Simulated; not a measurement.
# Cost against accuracy in the optics of TaSF3 (model structure), part 2 of 2

How far do the settings move the optical read-outs of TaSF3 (model structure)? The structure is a model built here, which may or may not match a known phase.

DFT, PBE, plane-wave PAW, default files, scalar-relativistic, independent-particle optical response without local fields.

So far. Step 5 (Sum at the mesh points, 12×12×1): The static polarisability goes from 1.07 to 1.03 Å and the least direct gap stays at 0.488 eV, in 64 % of the base run's time. Step 7 (Scissors of 1.5 eV): The static polarisability goes from 1.07 to 0.806 Å, the least direct gap goes from 0.488 to 1.99 eV, the onset goes from 1.54 to 2.68 eV and the strongest peak goes from 10.5 to 12.0 eV, at about the same cost.

**8. Open boundary along the normal**

Images of the sheet along the normal can still act on each other, so their distance or their coupling is changed.

input.yaml

```yaml
crystal:
  lattice:
    - [4.0886493444, 0.0, 0.0]
    - [4.0886493444, 4.7679738897, 0.0]
    - [0.0, 0.0, 18.77]
  atoms:
    - { symbol: Ta, position: [0.0, 0.0, 0.5] }
    - { symbol: S, position: [0.5, 0.5, 0.5] }
    - { symbol: F, position: [0.0, 0.0, 0.6004934775] }
    - { symbol: F, position: [0.5, 0.0, 0.5] }
    - { symbol: F, position: [0.0, 0.0, 0.3995065225] }
  periodic: [true, true, false]
kpoints:
  mp_grid: { grid: [9, 9, 1] }
scf:
  occupations: { method: fixed }
hamiltonian:
  xc: pbe
  pseudopotentials: { kind: paw }
output:
  optics:
    e_range: [0, 20]
    de: 0.05
    sigma: 0.05
    nscf_kmesh: { grid: [12, 12, 1] }
    bands: { spectra_wanted_up_to: 20 }
```

The run is started by

```
dft run input.yaml --threads 4 --pin off --max-ram 8192MiB --backend cpu --events-out ev --progress --plain --runs-dir out
```

Numbers of over 12 decimals in the logs are rounded to 6 here.

Output:

```text
[...]
Crystal: 5 atoms, lattice volume = 611.058 Å³
Basis set: ecut = 420 eV, 11915 PW (Γ)
Bands: 25, of which v1, the nominal top of the filled ones, is band 20 counted from 1 (19 counted from 0)
[...]
k-points: 25 of 81
[...]
SCF 1 converged in 11 iterations: F = -13262.994254 eV  dr2 = 2.92e-12
[...]
SCF converged after 11 iterations
Free energy (F): -13262.994254 eV
[...]
Fermi energy:    -7.710713 eV
[...]
(head of the table of spectra)
# eps_inf(xx yy zz) = 1.430261 4.613219 1.370908
# eps_inf_bands = all
# eps_inf_summed_bands(xx yy zz) = 1.419381 4.601696 1.360993
# eps_inf_completed(xx yy zz) = 1.430261 4.613219 1.370908
# k_sum = mesh_cells
# eps2_relative_error = 0.0020
# eps_inf_relative_error = 0.0043
# f_sum_n_eff(xx yy zz) = 23.724392 23.167324 24.344691 of n_electrons = 40.000000
# f_sum_n_eff_momentum_only(xx yy zz) = 22.412184 21.736812 22.729830
# n_bands = 152
# n_bands_set_by = photon_energy
# valid_up_to_ev = 26.271351
# evaluated_top_ev = 98.150000
# all_electron_strengths = true
# band_completion = completed
# lanczos_steps = 5
# wanted_up_to_ev = 20.000000
# change_inside_cells = 0.0002 (estimated)
```

The job ended after 2 min (4 threads of Intel Xeon 6975P-C (Granite Rapids), shared host; peak memory 3.3 GiB).

Read-outs, printed or worked out from the files:

```
static polarisability along x                         : 1.073 Å
onset (0.5 % absorbance, or the direct gap if higher) : 1.538 eV
strongest absorbance peak                             : 10.52 eV
peak absorbance                                       : 12.90 %
least direct gap on the mesh                          : 0.4877 eV
bands summed                                          : 152
spectra valid up to                                   : 26.27 eV
electrons in the f-sum                                : 23.72
```

The absorbance of the free sheet, E ∥ x has structure finer than the step of the table below, so its rows give means over 0.5 eV, whole bins alone (the curve runs from 0 to 20 eV). Peaks (eV: height): base run 8.45: 11.6, 10.50: 12.1, 11.40: 8.56, 12.10: 8.33, 12.75: 8.55, 14.15: 7.60, 14.95: 7.32; open boundary along the normal 8.45: 11.8, 10.50: 12.8, 11.40: 8.52, 12.10: 8.11, 12.80: 9.29, 13.45: 8.29, 14.10: 7.66.

The runs together, line E ∥ x. Table of absorbance of the free sheet, E ∥ x by photon energy; means over each step:

| photon energy (eV) | base run (%) | open boundary along the normal (%) |
| --- | --- | --- |
| 0.5 | 0.0136 | 0.0136 |
| 1.0 | 0.155 | 0.155 |
| 1.5 | 0.413 | 0.413 |
| 2.0 | 0.571 | 0.571 |
| 2.5 | 0.643 | 0.643 |
| 3.0 | 0.948 | 0.947 |
| 3.5 | 0.858 | 0.858 |
| 4.0 | 0.863 | 0.863 |
| 4.5 | 1.22 | 1.22 |
| 5.0 | 0.670 | 0.670 |
| 5.5 | 0.292 | 0.292 |
| 6.0 | 0.575 | 0.575 |
| 6.5 | 1.39 | 1.39 |
| 7.0 | 2.77 | 2.77 |
| 7.5 | 1.42 | 1.42 |
| 8.0 | 2.40 | 2.37 |
| 8.5 | 5.88 | 6.00 |
| 9.0 | 2.75 | 2.60 |
| 9.5 | 4.39 | 4.22 |
| 10.0 | 5.80 | 6.01 |
| 10.5 | 9.35 | 9.67 |
| 11.0 | 7.78 | 7.23 |
| 11.5 | 7.63 | 7.59 |
| 12.0 | 6.31 | 6.77 |
| 12.5 | 6.78 | 6.64 |
| 13.0 | 7.23 | 6.80 |
| 13.5 | 6.68 | 6.93 |
| 14.0 | 6.56 | 6.76 |
| 14.5 | 4.97 | 5.03 |
| 15.0 | 5.81 | 5.77 |
| 15.5 | 5.46 | 5.12 |
| 16.0 | 4.29 | 4.68 |
| 16.5 | 4.16 | 4.08 |
| 17.0 | 3.41 | 3.27 |
| 17.5 | 2.95 | 3.02 |
| 18.0 | 2.44 | 2.58 |
| 18.5 | 3.07 | 2.80 |
| 19.0 | 2.71 | 2.86 |
| 19.5 | 3.33 | 3.20 |

The static polarisability stays at 1.07 Å, the least direct gap stays at 0.488 eV, the onset stays at 1.54 eV and the strongest peak stays at 10.5 eV, at 2.7 times the base run's time.

**9. The ladder**

Missteps, static runs and runs along another axis are left out of this table.

Times are for 4 threads of Intel Xeon 6975P-C (Granite Rapids), shared host. Results by setting:

| no. | run | least direct gap on the mesh (eV) | static polarisability along x (Å) | time | memory (GiB) |
| --- | --- | --- | --- | --- | --- |
| 1 | spectrum | 0.4877 | 1.073 | 46 s | 2.1 |
| 2 | spin-orbit coupling | 0.4608 | 1.096 | 8.7 min | 5.9 |
| 3 | sum at the mesh points, 12×12×1 (k not converged) | 0.4877 | 1.030 | 29 s | 1.7 |
| 4 | scissors of 1.5 eV | 1.988 | 0.8064 | 43 s | 2.0 |
| 5 | open boundary along the normal | 0.4877 | 1.073 | 2 min | 3.3 |

**10. Outcome**

| Item | Value |
| --- | --- |
| static polarisability along x | 1.07 Å |
| onset (0.5 % absorbance, or the direct gap if higher) | 1.54 eV |
| strongest absorbance peak | 10.5 eV |
| peak absorbance | 12.1 % |

What this shows: The static polarisability, missteps apart, moves most in “scissors of 1.5 eV” (-25 %), “sum at the mesh points, 12×12×1” (-4 %) and “spin-orbit coupling” (+2 %). It changes by under 1 % in “open boundary along the normal”. The absorbance passes 0.5 % only at 1.54 eV, 1.05 eV above the least direct gap: the lowest transitions are weak or forbidden for this polarisation, or few states take part. Across the runs of step 9 the least direct gap on the mesh runs from 0.461 eV (spin-orbit coupling) to 1.99 eV (scissors of 1.5 eV), while the wall time spans a factor of 18. Excitons and phonon-assisted transitions are missing, and so are local fields; PBE gaps are as a rule too small, which pulls the onset down and the polarisability up. In the base run ε includes the program's bounded estimate of what the bands above those summed add. Spin-orbit coupling is left out of the base run although heavy atoms are present. In the base run the cell is 18.8 Å high, and the in-plane polarisability is (ε − 1) times that height over 4π; a run in another cell uses its own height.

[Logs are printed without paths, hosts, clocks, repeated set-up lines and the standing remarks that a program may print on its own settings, such as how far it seeks lower states.]

[Hosts, paths, dates, database ids (printed as entryN), source tags and the programs' standing remarks are cut or masked in the printed files.]
